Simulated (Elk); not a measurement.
# Does EuCd2Sb2 carry moments in Elk?, part 2 of 2

Aim: find out whether EuCd2Sb2 carries moments when they start parallel, and what they gain.

Elk 11.2.3 (patched build); PBE; all-electron APW+lo, Dirac cores, scalar-relativistic bands.

So far. Step 2 (Order 1, typed as ferro +): After 23 cycles the largest moment stands at 6.86 μB.

## Step 3: Start 2: no spin polarisation

This run holds no moments, which gives a state to set the others against.

Input file elk.in:

```
tasks
  0

xctype
  20

epsengy
  1e-05

maxscl
  100

rgkmax
  7.0

nempty
  12

swidth
  0.003

lmaxi
  3

sppath
  './'

avec
  8.96471255159 0.00000000000 0.00000000000
  -4.48235627580 7.76366880726 0.00000000000
  0.00000000000 0.00000000000 14.55942926350

atoms
  3
  'Eu.in'
  1
  0.0000000000 0.0000000000 0.0000000000   0.000000 0.000000 0.000000
  'Cd.in'
  2
  0.6666666700 0.3333333300 0.3653041900   0.000000 0.000000 0.000000
  0.3333333300 0.6666666700 0.6346958100   0.000000 0.000000 0.000000
  'Sb.in'
  2
  0.6666666700 0.3333333300 0.7544120900   0.000000 0.000000 0.000000
  0.3333333300 0.6666666700 0.2455879100   0.000000 0.000000 0.000000

ngridk
  6 6 6
```

Command:

```console
OMP_NUM_THREADS=2 elk
```

Numbers of over 12 decimals in the logs are rounded to 6 here.

The program printed:

```text
Warning(gndstate): core states of species 2 leak from the muffin-tin :   0.2417029862E-03
Warning(gndstate): core states of species 3 leak from the muffin-tin :   0.7911322523E-03

--- INFO.OUT ---
┌─────────────────────────┐
│ Elk code version 11.2.3 │
└─────────────────────────┘

All units are atomic (Hartree, Bohr, etc.)

┌─────────────────────────────────────────────────┐
│ Ground-state run starting from atomic densities │
└─────────────────────────────────────────────────┘

Lattice vectors :
   8.964712552       0.000000000       0.000000000
  -4.482356276       7.763668807       0.000000000
   0.000000000       0.000000000       14.55942926

Species : 1 (Eu)
 parameters loaded from : Eu.in
 name : europium
 nuclear charge    :   -63.00000000
 electronic charge :    63.00000000
 atomic mass :    277013.4259
 muffin-tin radius :    2.800000000
 number of radial points in muffin-tin :   1393
 inner part over the whole radius :   0.9899008687E-02
 number on inner part of muffin-tin    :    997
 approximate nuclear radius :   0.9548609764E-04
 number of mesh points to nuclear radius :    510
 atomic positions (lattice), magnetic fields (Cartesian) :
  1 :   0.00000000  0.00000000  0.00000000    0.00000000  0.00000000  0.00000000

Species : 2 (Cd)
 parameters loaded from : Cd.in
 name : cadmium
 nuclear charge    :   -48.00000000
 electronic charge :    48.00000000
 atomic mass :    204912.7176
 muffin-tin radius :    2.600000000
 number of radial points in muffin-tin :   1193
 inner part over the whole radius :   0.9972693929E-02
 number on inner part of muffin-tin    :    850
 approximate nuclear radius :   0.8708852602E-04
 number of mesh points to nuclear radius :    426
 atomic positions (lattice), magnetic fields (Cartesian) :
  1 :  -0.33333333  0.33333333  0.36530419    0.00000000  0.00000000  0.00000000
  2 :   0.33333333 -0.33333333 -0.36530419    0.00000000  0.00000000  0.00000000

Species : 3 (Sb)
 parameters loaded from : Sb.in
 name : antimony
 nuclear charge    :   -51.00000000
 electronic charge :    51.00000000
 atomic mass :    221954.9021
 muffin-tin radius :    2.600000000
 number of radial points in muffin-tin :   1193
 inner part over the whole radius :   0.9886087340E-02
 number on inner part of muffin-tin    :    850
 approximate nuclear radius :   0.8886795689E-04
 number of mesh points to nuclear radius :    429
 atomic positions (lattice), magnetic fields (Cartesian) :
  1 :  -0.33333333  0.33333333 -0.24558791    0.00000000  0.00000000  0.00000000
  2 :   0.33333333 -0.33333333  0.24558791    0.00000000  0.00000000  0.00000000

Total number of atoms per unit cell :    5
Total muffin-tin volume :    386.4410291
 ratio of muffin-tin to unit cell volume :   0.3813603260

Spin treatment :
 spin-unpolarised

Number of Bravais lattice symmetries :   24
Number of crystal symmetries         :   12
Crystal has inversion symmetry
Real symmetric eigensolver will be used

k-point grid :      6     6     6
k-point offset :    0.000000000       0.000000000       0.000000000
k-point set is reduced with full crystal symmetry group
Total number of k-points :       34

Muffin-tin radius times maximum |G+k| :    7.000000000
 using average radius
Maximum |G+k| for APW functions       :    2.651515152
Maximum (1/2)|G+k|²                   :    3.515266299
Maximum |G| for potential and density :    12.00000000
Constant for pseudocharge density :    8
 order of it for each species :   15  15  15
 order of it for pair densities of each species (exact exchange by exxq0 0: 15) :   11   9   9
Radial integration step length :    1

G-vector grid sizes :     35    35    56
Number of G-vectors :    29575

Maximum angular momentum used for
 APW functions            :    8
 outer part of muffin-tin :    6
 inner part of muffin-tin :    3

Number of empty states         :     60
Total number of valence states :    102
Total number of core states    :    178

Third-order local-orbitals added for an l without core states : T
Total number of local-orbitals :     98

Exchange-correlation functional :     20     0     0
 Perdew-Burke-Ernzerhof, Phys. Rev. Lett. 77, 3865 (1996)
 gradient requirement :    1
 generalised gradient approximation (GGA)

Smearing type :    3
 Fermi-Dirac
Smearing width :   0.3000000000E-02
Effective electronic temperature (K) :    947.3250744

Mixing type :    3
 Broyden mixing, J. Phys. A: Math. Gen. 17, L317 (1984)

Kohn-Sham potential initialised from atomic data

┌──────────────────────────────┐
│ Self-consistent loop started │
└──────────────────────────────┘

┌─────────────────┐
│ Loop number : 1 │
└─────────────────┘

Energies :
 Fermi                       :     0.172108
 sum of occupied eigenvalues :     -21281.374353450
 electron kinetic            :      37134.146434780
 core electron kinetic       :      36370.687549893
 Coulomb                     :     -71248.780025777
 Coulomb potential           :     -57452.019079701
 nuclear-nuclear             :     -3272.0011317410
 electron-nuclear            :     -78568.309028759
 Hartree                     :      10591.530134723
 Madelung                    :     -42522.770485926
 xc potential                :     -963.50170852864
 exchange                    :     -873.63992553993
 correlation                 :     -14.185364917076
 electron entropic           :    -0.12356024836157E-01
 total energy                :     -35002.471237478

Density of states at Fermi energy :    398.9109037
 (states/Hartree/unit cell)

Estimated indirect band gap :   0.1026442758E-02
 from k-point 34 to k-point 21
Estimated direct band gap   :   0.3004349440E-02
 at k-point 5

Charges :
 core                        :    178.0000000
 valence                     :    83.00000000
 interstitial                :    11.28787992
 muffin-tins (core leakage)
  species : 1 (Eu)
   atom 1                    :    56.80488785     (  0.1892786855E-04)
  species : 2 (Cd)
   atom 1                    :    46.83052890     (  0.2533172035E-03)
   atom 2                    :    46.83052890     (  0.2533172035E-03)
  species : 3 (Sb)
   atom 1                    :    49.62308722     (  0.8021403046E-03)
   atom 2                    :    49.62308722     (  0.8021403046E-03)
 total in muffin-tins        :    249.7121201
 total calculated charge     :    260.9969448
 total charge                :    261.0000000
 error                       :   0.3055238139E-02

[... earlier loops left out ...]

┌──────────────────┐
│ Loop number : 26 │
└──────────────────┘

Energies :
 Fermi                       :     0.210359
 sum of occupied eigenvalues :     -21262.974604653
 electron kinetic            :      37217.764123676
 core electron kinetic       :      36368.202606969
 Coulomb                     :     -71335.029549782
 Coulomb potential           :     -57313.207007096
 nuclear-nuclear             :     -3272.0011317410
 electron-nuclear            :     -78880.141852113
 Hartree                     :      10817.113434073
 Madelung                    :     -42678.426046234
 xc potential                :     -1167.5317212328
 exchange                    :     -880.05596866208
 correlation                 :     -14.254099338894
 electron entropic           :    -0.28068876975904E-01
 total energy                :     -35011.603562984

Density of states at Fermi energy :    1102.761521
 (states/Hartree/unit cell)

Estimated indirect band gap :   0.1401595630E-04
 from k-point 17 to k-point 14
Estimated direct band gap   :   0.7443227333E-04
 at k-point 11

Charges :
 core                        :    178.0000000
 valence                     :    83.00000000
 interstitial                :    8.609047978
 muffin-tins (core leakage)
  species : 1 (Eu)
   atom 1                    :    60.96268663     (  0.1700117807E-04)
  species : 2 (Cd)
   atom 1                    :    46.61249592     (  0.2417029862E-03)
   atom 2                    :    46.61249592     (  0.2417029862E-03)
  species : 3 (Sb)
   atom 1                    :    49.10163678     (  0.7911322523E-03)
   atom 2                    :    49.10163678     (  0.7911322523E-03)
 total in muffin-tins        :    252.3909520
 total calculated charge     :    260.9972810
 total charge                :    261.0000000
 error                       :   0.2719026656E-02

┌──────────────────────────────┐
│ Self-consistent loop stopped │
└──────────────────────────────┘

Warning : core states of species 2 leak from the muffin-tin :   0.2417029862E-03

Warning : core states of species 3 leak from the muffin-tin :   0.7911322523E-03

Wrote STATE.OUT
```

The job ended after 1.7 min (2 threads of Arm Neoverse V2, shared host; peak memory 0.2 GiB; 3.3 min of CPU time).

This step gave:

```
density of states at the Fermi level : 40.53 states/eV/cell
final state                          : non-magnetic (no spin polarisation)
```

It lies 7009 meV a seeded atom over the first start.

## Step 4: Energies of the orders

These are free energies at a smearing of 0.0816 eV, so its entropy term is in the differences. They are divided by the number of seeded atoms, so that cells of unlike size compare.

Orders:

| start | final state | typed order kept | energy over the lowest (meV a seeded atom) | largest sphere moment (μB) | net moment (μB a primitive cell) | DOS at the Fermi level (states/eV a primitive cell) | mesh matched | CPU time (s) |
| --- | --- | --- | --- | --- | --- | --- | --- | --- |
| ferro + | ferromagnetic | yes | 0 | 6.863 | 6.948 | 0.8914 | yes | 1569 |
| no spin polarisation | non-magnetic | - | 7009 | 0 | 0 | 40.53 | yes | 197.1 |

## Step 5: Spin–orbit coupling

Orbital moments arise only with spin–orbit coupling, and measured moments hold them.

The run goes on from the saved lowest state, with the moments along the z axis of the cell.

elk.in, as its differences from that of step 3:

```diff
@@ -1,3 +1,4 @@
 tasks
-  0
+  1
+  15
 
@@ -5,2 +6,5 @@
   20
+
+reducebf
+  0.6
 
@@ -24,2 +28,11 @@
 
+spinpol
+  .true.
+
+spinorb
+  .true.
+
+cmagz
+  .true.
+
 sppath
@@ -36,3 +49,3 @@
   1
-  0.0000000000 0.0000000000 0.0000000000   0.000000 0.000000 0.000000
+  0.0000000000 0.0000000000 0.0000000000   0.000000 0.000000 -0.000500
   'Cd.in'
```

Command:

```console
OMP_NUM_THREADS=2 elk
```

The program printed:

```text
Warning(gndstate): core states of species 2 leak from the muffin-tin :   0.2415191468E-03
Warning(gndstate): core states of species 3 leak from the muffin-tin :   0.7921157802E-03
Warning(chksvso): spin-orbit splittings by the second variation are low [figures from our tests cut]: local-orbitals by j (lorbdm 7 and 8, zora) mend levels alone

--- INFO.OUT ---
┌─────────────────────────┐
│ Elk code version 11.2.3 │
└─────────────────────────┘

All units are atomic (Hartree, Bohr, etc.)

┌──────────────────────────────────────────┐
│ Ground-state run resuming from STATE.OUT │
└──────────────────────────────────────────┘

Lattice vectors :
   8.964712552       0.000000000       0.000000000
  -4.482356276       7.763668807       0.000000000
   0.000000000       0.000000000       14.55942926

Species : 1 (Eu)
 parameters loaded from : Eu.in
 name : europium
 nuclear charge    :   -63.00000000
 electronic charge :    63.00000000
 atomic mass :    277013.4259
 muffin-tin radius :    2.800000000
 number of radial points in muffin-tin :   1393
 inner part over the whole radius :   0.9899008687E-02
 number on inner part of muffin-tin    :    997
 approximate nuclear radius :   0.9548609764E-04
 number of mesh points to nuclear radius :    510
 atomic positions (lattice), magnetic fields (Cartesian) :
  1 :   0.00000000  0.00000000  0.00000000    0.00000000  0.00000000  0.00000000

Species : 2 (Cd)
 parameters loaded from : Cd.in
 name : cadmium
 nuclear charge    :   -48.00000000
 electronic charge :    48.00000000
 atomic mass :    204912.7176
 muffin-tin radius :    2.600000000
 number of radial points in muffin-tin :   1193
 inner part over the whole radius :   0.9972693929E-02
 number on inner part of muffin-tin    :    850
 approximate nuclear radius :   0.8708852602E-04
 number of mesh points to nuclear radius :    426
 atomic positions (lattice), magnetic fields (Cartesian) :
  1 :  -0.33333333  0.33333333  0.36530419    0.00000000  0.00000000  0.00000000
  2 :   0.33333333 -0.33333333 -0.36530419    0.00000000  0.00000000  0.00000000

Species : 3 (Sb)
 parameters loaded from : Sb.in
 name : antimony
 nuclear charge    :   -51.00000000
 electronic charge :    51.00000000
 atomic mass :    221954.9021
 muffin-tin radius :    2.600000000
 number of radial points in muffin-tin :   1193
 inner part over the whole radius :   0.9886087340E-02
 number on inner part of muffin-tin    :    850
 approximate nuclear radius :   0.8886795689E-04
 number of mesh points to nuclear radius :    429
 atomic positions (lattice), magnetic fields (Cartesian) :
  1 :  -0.33333333  0.33333333 -0.24558791    0.00000000  0.00000000  0.00000000
  2 :   0.33333333 -0.33333333  0.24558791    0.00000000  0.00000000  0.00000000

Total number of atoms per unit cell :    5
Total muffin-tin volume :    386.4410291
 ratio of muffin-tin to unit cell volume :   0.3813603260

Spin treatment :
 spin-polarised
 spin-orbit coupling
 global magnetic field (Cartesian) :    0.000000000       0.000000000       0.000000000
 collinear magnetisation in z-direction

Number of Bravais lattice symmetries :   24
Number of crystal symmetries         :    6
Crystal has inversion symmetry
Real symmetric eigensolver will be used

k-point grid :      6     6     6
k-point offset :    0.000000000       0.000000000       0.000000000
k-point set is reduced with full crystal symmetry group
Total number of k-points :       44

Muffin-tin radius times maximum |G+k| :    7.000000000
 using average radius
Maximum |G+k| for APW functions       :    2.651515152
Maximum (1/2)|G+k|²                   :    3.515266299
Maximum |G| for potential and density :    12.00000000
Constant for pseudocharge density :    8
 order of it for each species :   15  15  15
 order of it for pair densities of each species (exact exchange by exxq0 0: 15) :   11   9   9
Radial integration step length :    1

G-vector grid sizes :     35    35    56
Number of G-vectors :    29575

Maximum angular momentum used for
 APW functions            :    8
 outer part of muffin-tin :    6
 inner part of muffin-tin :    3

Number of empty states         :     60
Total number of valence states :    204
Total number of core states    :    178

Third-order local-orbitals added for an l without core states : T
Total number of local-orbitals :     98

Exchange-correlation functional :     20     0     0
 Perdew-Burke-Ernzerhof, Phys. Rev. Lett. 77, 3865 (1996)
 gradient requirement :    1
 generalised gradient approximation (GGA)

Smearing type :    3
 Fermi-Dirac
Smearing width :   0.3000000000E-02
Effective electronic temperature (K) :    947.3250744

Mixing type :    3
 Broyden mixing, J. Phys. A: Math. Gen. 17, L317 (1984)

Potential read in from STATE.OUT

┌──────────────────────────────┐
│ Self-consistent loop started │
└──────────────────────────────┘

[... earlier loops left out ...]

┌──────────────────┐
│ Loop number : 14 │
└──────────────────┘

Energies :
 Fermi                       :     0.203361
 sum of occupied eigenvalues :     -21259.780789264
 electron kinetic            :      37217.901265700
 core electron kinetic       :      36367.527164207
 Coulomb                     :     -71335.079170582
 Coulomb potential           :     -57309.624608728
 nuclear-nuclear             :     -3272.0011317410
 electron-nuclear            :     -78883.822600167
 Hartree                     :      10820.744561325
 Madelung                    :     -42680.266866218
 xc potential                :     -1167.4627418200
 xc effective B-field        :    -0.594704
 external B-field            :      0.000000
 exchange                    :     -880.47409202965
 correlation                 :     -14.227874817165
 electron entropic           :    -0.11230003046404E-02
 total energy                :     -35011.880994730
 (external B-field energy excluded from total)

Density of states at Fermi energy :    28.52701816
 (states/Hartree/unit cell)

Estimated indirect band gap :   0.1010441418E-02
 from k-point 9 to k-point 12
Estimated direct band gap   :   0.3304214041E-02
 at k-point 9

Charges :
 core                        :    178.0000000
 valence                     :    83.00000000
 interstitial                :    8.508456788
 muffin-tins (core leakage)
  species : 1 (Eu)
   atom 1                    :    61.04530268     (  0.1830166151E-04)
  species : 2 (Cd)
   atom 1                    :    46.61000052     (  0.2415191468E-03)
   atom 2                    :    46.61000052     (  0.2415191468E-03)
  species : 3 (Sb)
   atom 1                    :    49.11311975     (  0.7921157802E-03)
   atom 2                    :    49.11311975     (  0.7921157802E-03)
 total in muffin-tins        :    252.4915432
 total calculated charge     :    260.9972815
 total charge                :    261.0000000
 error                       :   0.2718463640E-02

Moments :
 interstitial                :   0.1605186416
 muffin-tins
  species : 1 (Eu)
   atom 1                    :    6.820378110
  species : 2 (Cd)
   atom 1                    :  -0.4856622766E-02
   atom 2                    :  -0.4856622766E-02
  species : 3 (Sb)
   atom 1                    :  -0.3065539522E-01
   atom 2                    :  -0.3065539522E-01
 total in muffin-tins        :    6.749354074
 total moment                :    6.909872716

┌──────────────────────────────┐
│ Self-consistent loop stopped │
└──────────────────────────────┘

Warning : core states of species 2 leak from the muffin-tin :   0.2415191468E-03

Warning : core states of species 3 leak from the muffin-tin :   0.7921157802E-03

Wrote STATE.OUT
```

Elapsed: 15 min, on 2 threads; peak memory 0.44 GiB.

Spin moment in the muffin-tin sphere by atom:

| atom | spin moment in the muffin-tin sphere (μB) |
| --- | --- |
| Eu1 | 6.82 |
| Cd2 | 0.00 |
| Cd3 | 0.00 |
| Sb4 | -0.03 |
| Sb5 | -0.03 |

Read from the output:

| Quantity | Value |
| --- | --- |
| density of states at the Fermi level | 1.048 states/eV/cell |
| moment between the spheres | 0.1605 μB |
| magnetization | 6.910 μB |
| final state | ferromagnetic |

Orbital moment <L> in the sphere by atom:

| atom | x (μB) | y (μB) | z (μB) | size |
| --- | --- | --- | --- | --- |
| Eu1 | 0.000 | 0.000 | -0.147 | 0.147 |
| Cd2 | 0.000 | 0.000 | 0.000 | 0.000 |
| Cd3 | 0.000 | 0.000 | 0.000 | 0.000 |
| Sb4 | 0.000 | 0.000 | 0.000 | 0.000 |
| Sb5 | 0.000 | 0.000 | 0.000 | 0.000 |

## Step 6: What came out

```yaml
lower_run: with moments
largest_site_moment: 6.86 μB
energy_gained_by_spin_polarisation: 7009 meV a seeded atom
with_spin_orbit_coupling_largest_spin_moment_and_its_orbital_moment: 6.82 and -0.147 μB
```

The crystal holds moments, up to 6.86 μB, and gains 7009 meV a seeded atom by them. The shell is near half filling, so the orbital moment is small beside the spin. A half-filled f shell should have none: without a U, f states near the Fermi level give this artefact. No antiferromagnetic order was tried, so the session says nothing on how the moments order. The f shell is half filled, so the spin-only picture is fair. Without a U the functional spreads the 4f electrons too much, so the state and its energies are unreliable.

[Logs and program files are shortened in this print: banners, set-up blocks, solver, clock and traceback lines can be left out without a mark of their own.]

[Logs are printed without paths, hosts, clocks, repeated set-up lines and the standing remarks that a program may print on its own settings, such as how far it seeks lower states.]

[Hosts, paths, dates, database ids (printed as entryN), source tags and the programs' standing remarks are cut or masked in the printed files.]

[Where a cell is said to come from a database of computed structures, the database is the Materials Project.]
